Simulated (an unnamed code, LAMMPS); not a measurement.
# Settings and their price: Al2O3 with crystalline order left by the classical run (155 atoms)

Density of this cell: 3.60 g/cm³. The cell holds 155 atoms: 62 Al and 93 O. Its edges and angles: a = 11.340 Å, b = 11.340 Å, c = 11.340 Å, α = 90.0°, β = 90.0°, γ = 90.0°. 155 atoms (62 Al, 93 O) placed at random at 3.6 g/cm³, melted at 5000 K for 10 ps at fixed volume with the Morse and Coulomb pair potential with partial charges (Pedone, Malavasi, Menziani, Cormack and Segre, J. Phys. Chem. B 110, 11780 (2006)). Quenched from 5000 K to 300 K at 20 K/ps and fixed volume, held 5 ps, then minimised at fixed cell.

Geometry: as in the input.

Reference run: Kohn-Sham DFT, PBE, PAW (set soft_2), plane waves (unnamed code), cutoff 420 eV, Γ point, fermi-dirac smearing of 0.025 eV.

| Property | Result |
| --- | --- |
| r.m.s. force component | 0.4363 eV/Å |
| pressure | 5.555 GPa |
| gap (highest filled to lowest empty level) | 4.098 eV |
| SCF cycles | 8 |
| time | 20 s on 4 threads of Intel Xeon Platinum 8375C at 2.90GHz (Ice Lake), shared host |

**Question.** The same geometry is run again with each of these changes. How far do the results move, and how long does each run take?
- functional HSE06
- functional r2SCAN (500 eV)
- functional LDA
- functional PBE0
- functional PBEsol
- basis.ecutwfc = "58.8 Ry" and scf.initial_density.chi_scale = 0.3

Each row is set against the plane-wave reference (Kohn-Sham DFT, PBE, PAW (set soft_2), plane waves; r.m.s. force component 0.436 eV/Å). Energies are set beside the reference only for runs with its functional, potentials and electron count. Times are for 4 threads of Intel Xeon Platinum 8375C at 2.90GHz (Ice Lake), shared host. The reference's time includes grids, which some other runs skip.

| run | Δ force, r.m.s. (meV/Å) | share of r.m.s. force (%) | Δ energy (meV/atom) | Δ pressure (GPa) | Δ gap (eV) | cycles | time | host memory (GiB) |
| --- | --- | --- | --- | --- | --- | --- | --- | --- |
| reference | - | - | - | - | - | 8 | 20 s | 2.4 |
| functional HSE06 | 77.4 | 17.7 | - | -7.23 | 1.81 | 16 | 8.2 min | 6.4 |
| functional r2SCAN (500 eV) | 61.2 | 14.0 | - | -6.55 | 0.782 | 9 | 67 s | 4.9 |
| functional LDA | 80.9 | 18.5 | - | -10.9 | -0.0768 | 9 | 20 s | 2.3 |
| functional PBE0 | 77.7 | 17.8 | - | -7.28 | 2.57 | 17 | 9.6 min | 6.4 |
| functional PBEsol | 23.8 | 5.46 | - | -4.78 | -0.0986 | 8 | 34 s | 2.4 |
| basis.ecutwfc = "58.8 Ry" and scf.initial_density.chi_scale = 0.3 | 0.818 | 0.188 | -3.97 | -0.0091 | 8.0e-4 | 9 | 70 s | 5.1 |

Among the changes of functional, dispersion, potentials or spin set against this reference, functional LDA moves the forces most, by 81 meV/Å r.m.s. (19 %). The setting basis.ecutwfc = "58.8 Ry" and scf.initial_density.chi_scale = 0.3 changes forces by 0.82 meV/Å r.m.s. The gap changes by +1.81 eV with HSE06. 

[Hosts, paths, dates, database ids (printed as entryN), source tags and the programs' standing remarks are cut or masked in the printed files.]
